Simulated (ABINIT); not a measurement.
# Quasiparticle gap of RbCl (Pm-3m) in ABINIT

Aim: the G0W0 gap of RbCl (Pm-3m) on LDA, step by step.

Calculated with ABINIT 10.8.3; LDA and many-body steps on it, plane waves.

**1. Starting point**

The structure is cubic, space group Pm-3m (No. 221). The conventional cell has a = 3.936 Å, b = 3.936 Å, c = 3.936 Å, α = 90.00°, β = 90.00°, γ = 90.00°. Rb has 8 Cl at 3.41 Å nearest. Nearest to Cl lie 8 Rb at 3.41 Å. Farther neighbours and most contacts between anions are not listed.

As a file:

```cif
data_structure
_symmetry_space_group_name_H-M 'P 1'
_symmetry_Int_Tables_number 1
_cell_length_a 3.9360
_cell_length_b 3.9360
_cell_length_c 3.9360
_cell_angle_alpha 90.000
_cell_angle_beta 90.000
_cell_angle_gamma 90.000
_cell_volume 60.98
loop_
_atom_site_label
_atom_site_type_symbol
_atom_site_fract_x
_atom_site_fract_y
_atom_site_fract_z
_atom_site_occupancy
Rb1 Rb 0.00000 0.00000 0.00000 1
Cl2 Cl 0.50000 0.50000 0.50000 1
```

The cell and positions are those that the Materials Project relaxed with its own functionals (PBE, PBE+U or r2SCAN), kept fixed. This is not the form that RbCl usually takes at ambient conditions.

**2. Ground state**

This step: ABINIT 10.8.3; DFT, LDA, plane waves, norm-conserving pseudopotentials.

The ground-state density comes first.

File run.abi:

```
acell 3*1.0 Angstrom
rprim 
  3.935970510000 0.000000000000 0.000000000000
  0.000000000000 3.935970510000 0.000000000000
  0.000000000000 0.000000000000 3.935970510000
ntypat 2
znucl 37 17
natom 2
typat 1 2
xred 
  0.000000000000 0.000000000000 0.000000000000
  0.500000000000 0.500000000000 0.500000000000
pp_dirpath "pseudos"
pseudos "Rb.upf, Cl.upf"
ecut 24
ngkpt 6 6 6
nshiftk 1
shiftk 0 0 0
kptopt 1
chksymbreak 0
nband 13
occopt 1
tolvrs 1e-10
nstep 60
prtwf 0
optforces 0
optstress 0
indata_prefix "in"
outdata_prefix "out"
tmpdata_prefix "tmp"
```

Launch:

```sh
> OMP_NUM_THREADS=1 mpirun -n 4 abinit run.abi > log
```

Numbers of over 12 decimals in the logs are rounded to 6 here.

Output:

```text
.Version 10.8.3 of ABINIT. v10.8.2 released Aug 2026.

 Symmetries : space group Pm -3 m (#221); Bravais cP (primitive cubic)
================================================================================
 Values of the parameters that define the memory need of the present run
     intxc =       0    ionmov =       0      iscf =       7    lmnmax =       6
     lnmax =       6     mgfft =      36  mpssoang =       3    mqgrid =    3001
     natom =       2  nloc_mem =       1    nspden =       1   nspinor =       1
    nsppol =       1      nsym =      48    n1xccc =    2501    ntypat =       2
    occopt =       1   xclevel =       1
-    mband =          13        mffmem =           1         mkmem =           5
       mpw =        2332          nfft =       46656          nkpt =          20
================================================================================
  Rough estimation (10% accuracy) of disk space for files :
================================================================================

--------------------------------------------------------------------------------
------------- Echo of variables that govern the present computation ------------
--------------------------------------------------------------------------------
 -outvars: echo values of preprocessed input variables --------
            acell      1.8897261259E+00  1.8897261259E+00  1.8897261259E+00 Bohr

      chksymbreak           0
             ecut      2.40000000E+01 Hartree
-          fftalg         312

              ixc       -1012
              kpt      0.00000000E+00  0.00000000E+00  0.00000000E+00
                       1.66666667E-01  0.00000000E+00  0.00000000E+00
                       3.33333333E-01  0.00000000E+00  0.00000000E+00
                       5.00000000E-01  0.00000000E+00  0.00000000E+00
                       1.66666667E-01  1.66666667E-01  0.00000000E+00
                       3.33333333E-01  1.66666667E-01  0.00000000E+00
                       5.00000000E-01  1.66666667E-01  0.00000000E+00
                       3.33333333E-01  3.33333333E-01  0.00000000E+00
                       5.00000000E-01  3.33333333E-01  0.00000000E+00
   [... 9 further rows ...]
                       5.00000000E-01  5.00000000E-01  3.33333333E-01
                       5.00000000E-01  5.00000000E-01  5.00000000E-01
         kptrlatt        6    0    0      0    6    0      0    0    6
          kptrlen      4.46274378E+01
P           mkmem           5
            natom           2
            nband          13
            ngfft          36      36      36
             nkpt          20
            nstep          60
             nsym          48
           ntypat           2
              occ      2.000000  2.000000  2.000000  2.000000  2.000000  2.000000
                       2.000000  2.000000  0.000000  0.000000  0.000000  0.000000
                       0.000000
        optforces           0
        optstress           0
            prtwf           0
            rprim      3.9359705100E+00  0.0000000000E+00  0.0000000000E+00
[...]
spgroup         221

           tolvrs      1.00000000E-10

             xred      0.0000000000E+00  0.0000000000E+00  0.0000000000E+00
[...]
znucl       37.00000   17.00000

================================================================================

 chkinp: Checking input parameters for consistency.

================================================================================
== DATASET  1 ==================================================================
-   mpi_nproc: 4, omp_nthreads: 1 (-1 if OMP is not activated)

--- !DatasetInfo
iteration_state: {dtset: 1, }
dimensions: {natom: 2, nkpt: 20, mband: 13, nsppol: 1, nspinor: 1, nspden: 1, mpw: 2332, }
cutoff_energies: {ecut:  24.0, pawecutdg:  -1.0, }
electrons: {nelect:   1.60000000E+01, charge:   0.00000000E+00, occopt:   1.00000000E+00, tsmear:   1.00000000E-02, }

 Real(R)+Recip(G) space primitive vectors, cartesian coordinates (Bohr,Bohr^-1):
 R(1)=  7.4379063  0.0000000  0.0000000  G(1)=  0.1344464  0.0000000  0.0000000
 R(2)=  0.0000000  7.4379063  0.0000000  G(2)=  0.0000000  0.1344464  0.0000000
 R(3)=  0.0000000  0.0000000  7.4379063  G(3)=  0.0000000  0.0000000  0.1344464
 Unit cell volume ucvol=  4.1148320E+02 bohr^3
 Angles (23,13,12)=  9.00000000E+01  9.00000000E+01  9.00000000E+01 degrees

 getcut: wavevector=  0.0000  0.0000  0.0000  ngfft=  36  36  36
         ecut(hartree)=     24.000   => boxcut(ratio)=   2.19473

--- Pseudopotential description ------------------------------------------------
- Rb Generated using ONCVPSP code by D. R. Hamann
- 37.00000   9.00000  180309                  znucl, zion, pspdat
12 -1012 2 -1 2226                            pspcod,pspxc,lmax,lloc,mmax
     nproj     2     2     2
  pspatm : epsatm=   34.43095479
         --- l  ekb(1:nproj) -->
[...]
pspatm: atomic psp has been read  and splines computed

- Cl Generated using ONCVPSP code by D. R. Hamann
- 17.00000   7.00000  180309                  znucl, zion, pspdat
12 -1012 2 -1 1016                            pspcod,pspxc,lmax,lloc,mmax
     nproj     2     2     2
  pspatm : epsatm=    8.88507506
         --- l  ekb(1:nproj) -->
[...]
2   -2.920207   -0.831515
 pspatm: atomic psp has been read  and splines computed

   6.93056478E+02                                ecore*ucvol(ha*bohr**3)
--------------------------------------------------------------------------------

_setup2: Arith. and geom. avg. npw (full set) are    2312.403    2312.382

================================================================================

--- !BeginCycle
iteration_state: {dtset: 1, }
solver: {iscf: 7, nstep: 60, nline: 4, wfoptalg: 0, }
tolerances: {tolvrs: 1.00E-10, }

     iter   Etot(hartree)      deltaE(h)  residm     vres2
 ETOT  1  -43.625752825102    -4.363E+01 1.172E-01 8.524E+01
 ETOT  2  -43.648843154460    -2.309E-02 9.698E-03 3.529E+00
 ETOT  3  -43.650099599758    -1.256E-03 1.464E-03 1.112E+00
 ETOT  4  -43.650245950375    -1.464E-04 7.087E-04 5.461E-03
 ETOT  5  -43.650246330031    -3.797E-07 1.046E-03 3.941E-05
 ETOT  6  -43.650246334747    -4.717E-09 1.399E-03 1.626E-06
 ETOT  7  -43.650246334885    -1.380E-10 5.998E-04 4.542E-08
 ETOT  8  -43.650246334890    -4.988E-12 3.655E-04 6.914E-10
 ETOT  9  -43.650246334890     3.979E-13 3.672E-04 5.337E-12

 At SCF step    9       vres2   =  5.34E-12 < tolvrs=  1.00E-10 =>converged.

--- !ResultsGS
iteration_state: {dtset: 1, }
comment   : Summary of ground state results
lattice_vectors:
- [  7.4379063,   0.0000000,   0.0000000, ]
- [  0.0000000,   7.4379063,   0.0000000, ]
- [  0.0000000,   0.0000000,   7.4379063, ]
lattice_lengths: [   7.43791,    7.43791,    7.43791, ]
lattice_angles: [ 90.000,  90.000,  90.000, ] # degrees, (23, 13, 12)
lattice_volume:   4.1148320E+02
convergence: {deltae:  3.979E-13, res2:  5.337E-12, residm:  3.672E-04, diffor:  0.000E+00, }
etotal    :  -4.36502463E+01
entropy   :   0.00000000E+00
fermie    :  -1.69342842E-02
cartesian_stress_tensor: null
pressure_GPa: null
xred      :
- [  0.0000E+00,   0.0000E+00,   0.0000E+00, Rb]
- [  5.0000E-01,   5.0000E-01,   5.0000E-01, Cl]
cartesian_forces: null
force_length_stats: {min: null, max: null, mean: null, }

 Integrated electronic density in atomic spheres:
 ------------------------------------------------
 Atom  Sphere_radius  Integrated_density
    1        2.00000          5.99947195
    2        2.00000          5.03206509
================================================================================

 ----iterations are completed or convergence reached----

 Mean square residual over all n,k,spin=   44.570E-07; max=  36.724E-05
 reduced coordinates (array xred) for    2 atoms
       0.000000000000      0.000000000000      0.000000000000
       0.500000000000      0.500000000000      0.500000000000
 rms dE/dt=  0.0000E+00; max dE/dt=  0.0000E+00; dE/dt below (all hartree)
    1       0.000000000000      0.000000000000      0.000000000000
    2       0.000000000000      0.000000000000      0.000000000000

 cartesian coordinates (angstrom) at end:
    1      0.000000     0.000000     0.000000
    2      1.967985     1.967985     1.967985
 length scales=  1.889726125908  1.889726125908  1.889726125908 bohr
              =  1.000000000000  1.000000000000  1.000000000000 angstroms
 prteigrs : about to open file out_EIG
 Fermi (or HOMO) energy (hartree) =  -0.01693   Average Vxc (hartree)=  -0.32565
 Eigenvalues (hartree) for nkpt=  20  k points:
 kpt#   1, nband= 13, wtk=  0.00463, kpt=  0.0000  0.0000  0.0000 (reduced coord)
  -0.91673   -0.46998   -0.32537   -0.32537   -0.32537   -0.02048   -0.02048   -0.02048
   0.14930    0.20090    0.20090    0.38104    0.38104
 prteigrs : prtvol=0 or 1, do not print more k-points.

--- !EnergyTerms
iteration_state     : {dtset: 1, }
comment             : Components of total free energy in Hartree
kinetic             :  1.28411824148637E+01
hartree             :  6.45003414987532E+00
xc                  : -1.15142136546792E+01
Ewald energy        : -3.15876931880522E+01
psp_core            :  1.68428863202550E+00
local_psp           : -2.25858502844460E+01
non_local_psp       :  1.06200559552293E+00
total_energy        : -4.36502463348899E+01
total_energy_eV     : -1.18778371275091E+03
band_energy         : -4.99785927307085E+00

== END DATASET(S) ==============================================================
================================================================================

 -outvars: echo values of variables after computation  --------
           etotal     -4.3650246335E+01
            nband          13
             nkpt          20
          spgroup         221
 [... the other variables as echoed above ...]

 Calculation completed.
```

The job ended after 6.5 s (4 MPI ranks of Arm Neoverse V1, shared host; peak memory 0.27 GiB; 26 s of CPU time).

Numbers from this step:

| Quantity | Value |
| --- | --- |
| total energy | -1187.7837 eV |
| gap | 4.523 eV |
| k of the valence top | 0.5, 0.5, 0 |
| k of the conduction bottom | 0, 0, 0 |
| least direct gap | 4.620 eV |

The gap is indirect, with the least direct gap 0.10 eV higher.

(Part 1 of 3 ends here.)

[Paths, hosts, dates, memory and timing lines, banners, echoed tables and standing remarks are left out of the program output.]

[Logs are printed without paths, hosts, clocks, repeated set-up lines and the standing remarks that a program may print on its own settings, such as how far it seeks lower states.]

[Runs of the session that timed out or met a known fault of the program may be left out.]

[Hosts, paths, dates, database ids (printed as entryN), source tags and the programs' standing remarks are cut or masked in the printed files.]

[G0W0 gaps are taken among the corrected bands and points alone; a level outside them can change the order at an edge.]

[Where the unnamed code stands beside ABINIT at settings called matched, ABINIT's density can come from a denser mesh and the files from another edition; pairs whose starting gaps differed by over 0.03 eV were left out, so agreement reads better than it is.]
